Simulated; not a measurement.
# LiCaF3: what the settings do to the optical spectrum

Settings are changed, step by step, from a base run on LiCaF3.

Program: an electronic-structure code. Level of theory: DFT, PBE, plane-wave PAW, default files, scalar-relativistic, independent-particle optical response without local fields. Results are calculated unless marked as measured.

This is a report of a sequence of runs, with most program output left out.

## (1) The starting structure

It takes space group Pm-3m (No. 221, cubic). Conventional cell: a = 3.761 Å, b = 3.761 Å, c = 3.761 Å, α = 90.00°, β = 90.00°, γ = 90.00°. Nearest to Ca lie 12 F at 2.66 Å. Nearest to F lie 2 Li at 1.88 Å and 4 Ca at 2.66 Å. Li has 6 F at 1.88 Å nearest. Farther neighbours and most contacts between anions are not listed.

## (2) Spectrum

With the density converged, the vertical transitions are summed over the zone.

The input, input.yaml:

```yaml
crystal:
  lattice:
    - [3.761244, 0.0, 0.0]
    - [0.0, 3.761244, 0.0]
    - [0.0, 0.0, 3.761244]
  atoms:
    - { symbol: Ca, position: [0.0, 0.0, 0.0] }
    - { symbol: F, position: [0.5, 0.0, 0.5] }
    - { symbol: F, position: [0.5, 0.5, 0.0] }
    - { symbol: F, position: [0.0, 0.5, 0.5] }
    - { symbol: Li, position: [0.5, 0.5, 0.5] }
kpoints:
  mp_grid: { grid: [6, 6, 6] }
scf:
  occupations: { method: fixed }
hamiltonian:
  xc: pbe
  pseudopotentials: { kind: paw }
output:
  optics:
    e_range: [0, 30]
    de: 0.05
    sigma: 0.1
    nscf_kmesh: { grid: [7, 7, 7] }
    bands: auto
```

Run with:

```
$ dft run input.yaml --threads 2 --pin off --max-ram 5120MiB --backend cpu --events-out ev --progress --plain --runs-dir out
```

Elapsed: 31 s, on 2 threads of Arm Neoverse V1, shared host; peak memory 0.69 GiB.

Numbers from this step:

* electronic dielectric constant ε∞, mean over x, y and z (by symmetry where fewer were run): 2.494
* absorption onset, first axis (α over 10⁴ cm⁻¹, or the direct gap if that lies higher): 6.949 eV
* main peak of Im epsilon, first axis: 27.03 eV
* least direct gap on the mesh: 6.600 eV
* bands summed: 77
* spectra valid up to: 55.5074 eV
* program's estimate of the k-sum error in Im epsilon: 0.05 %
* electrons in the f-sum: 22.66

The Im ε, any direction has structure finer than the step of the table below, so its rows give means over 1 eV, whole bins alone (the curve runs from 0 to 30 eV). Peaks (eV: height): 8.2: 5.49, 9.1: 3.17, 19.1: 1.89, 27.1: 6.03.

Im ε, any direction against photon energy; means over each step:

```tsv
photon energy (eV)	Im ε, any direction
6	1.9e-5
7	0.234
8	3.31
9	2.55
10	2.26
11	1.23
12	0.473
13	0.566
14	0.782
15	0.574
16	0.608
17	1.05
18	1.53
19	1.70
20	1.40
21	1.60
22	1.31
23	0.614
24	0.504
25	0.848
26	2.38
27	4.90
28	0.922
29	0.578
```

## (3) Settings drawn wide

A setting or two is moved away from the usual value to see whether the spectrum cares.

input.yaml, as its differences from that of step 2:

```diff
@@ -12,5 +12,5 @@
 kpoints:
-  mp_grid: { grid: [6, 6, 6] }
+  mp_grid: { grid: [4, 4, 4] }
 scf:
-  occupations: { method: fixed }
+  occupations: { method: tetrahedron }
 hamiltonian:
```

The job ended after 30 s (2 threads; peak memory 0.69 GiB).

The run finished with changed settings (scf.occupations.method = "tetrahedron" and kpoints.mp_grid.grid = [4, 4, 4]); it serves as a test.

ε∞ stays at 2.49, the least direct gap stays at 6.60 eV, the onset stays at 6.95 eV and the main peak stays at 27.0 eV, at about the same cost.

The Im ε, sound run = this run has structure finer than the step of the table below, so its rows give means over 1 eV, whole bins alone (the curve runs from 0 to 30 eV). Peaks (eV: height): 8.2: 5.49, 9.1: 3.17, 19.1: 1.89, 27.1: 6.03.

The runs together. Table of Im ε, sound run = this run by photon energy; means over each step:

photon energy (eV), Im ε, sound run = this run and a bar:
```
        6       0.00 
        7       0.23 #
        8       3.31 ####################
        9       2.55 ################
       10       2.26 ##############
       11       1.23 ########
       12       0.47 ###
       13       0.57 ###
       14       0.78 #####
       15       0.57 ####
       16       0.61 ####
       17       1.05 ######
       18       1.53 #########
       19       1.70 ##########
       20       1.40 #########
       21       1.60 ##########
       22       1.31 ########
       23       0.61 ####
       24       0.50 ###
       25       0.85 #####
       26       2.38 ###############
       27       4.90 ##############################
       28       0.92 ######
       29       0.58 ####
```

## (4) Settings drawn wide

Against step 2, at the same geometry, the threshold changes.

input.yaml, as its differences from that of step 3:

```diff
@@ -12,5 +12,6 @@
 kpoints:
-  mp_grid: { grid: [4, 4, 4] }
+  mp_grid: { grid: [6, 6, 6] }
 scf:
-  occupations: { method: tetrahedron }
+  occupations: { method: fixed }
+  convergence: { dr2_threshold: 1.0e-11 }
 hamiltonian:
```

The job ended after 30 s (2 threads; peak memory 0.7 GiB).

The Im ε has structure finer than the step of the table below, so its rows give means over 1 eV, whole bins alone (the curve runs from 0 to 30 eV). Peaks (eV: height): base run 8.2: 5.49, 9.1: 3.17, 19.1: 1.89, 27.1: 6.03; settings drawn wide 8.2: 5.49, 9.1: 3.17, 19.1: 1.89, 27.1: 6.03.

The runs together. Table of Im ε by photon energy; means over each step:

```tsv
photon energy (eV)	base run	settings drawn wide
6	1.9e-5	1.9e-5
7	0.234	0.234
8	3.31	3.31
9	2.55	2.55
10	2.26	2.26
11	1.23	1.23
12	0.473	0.473
13	0.566	0.566
14	0.782	0.782
15	0.574	0.574
16	0.608	0.608
17	1.05	1.05
18	1.53	1.53
19	1.70	1.70
20	1.40	1.40
21	1.60	1.60
22	1.31	1.31
23	0.614	0.614
24	0.504	0.504
25	0.848	0.848
26	2.38	2.38
27	4.90	4.90
28	0.922	0.922
29	0.578	0.578
```

ε∞ stays at 2.49, the least direct gap stays at 6.60 eV, the onset stays at 6.95 eV and the main peak stays at 27.0 eV, at about the same cost.

## (5) Results

```
electronic dielectric constant ε∞, mean over x, y and z (by symmetry where fewer were run) (independent particles) : 2.49
absorption onset, first axis (α over 10⁴ cm⁻¹, or the direct gap if that lies higher)                              : 6.95 eV
main peak of Im epsilon, first axis                                                                                : 27.0 eV
```

In words: ε∞ changes by under 1 % in “settings drawn wide”. The absorption coefficient passes 10⁴ cm⁻¹ at 6.95 eV, in the ultraviolet, so the visible is passed. Excitons and phonon-assisted transitions are missing, and so are local fields; PBE gaps are as a rule too small, which pulls the onset down and ε∞ up. In the base run ε includes the program's bounded estimate of what the bands above those summed add.

[Logs are printed without paths, hosts, clocks, repeated set-up lines and the standing remarks that a program may print on its own settings, such as how far it seeks lower states.]

[Hosts, paths, dates, database ids (printed as entryN), source tags and the programs' standing remarks are cut or masked in the printed files.]
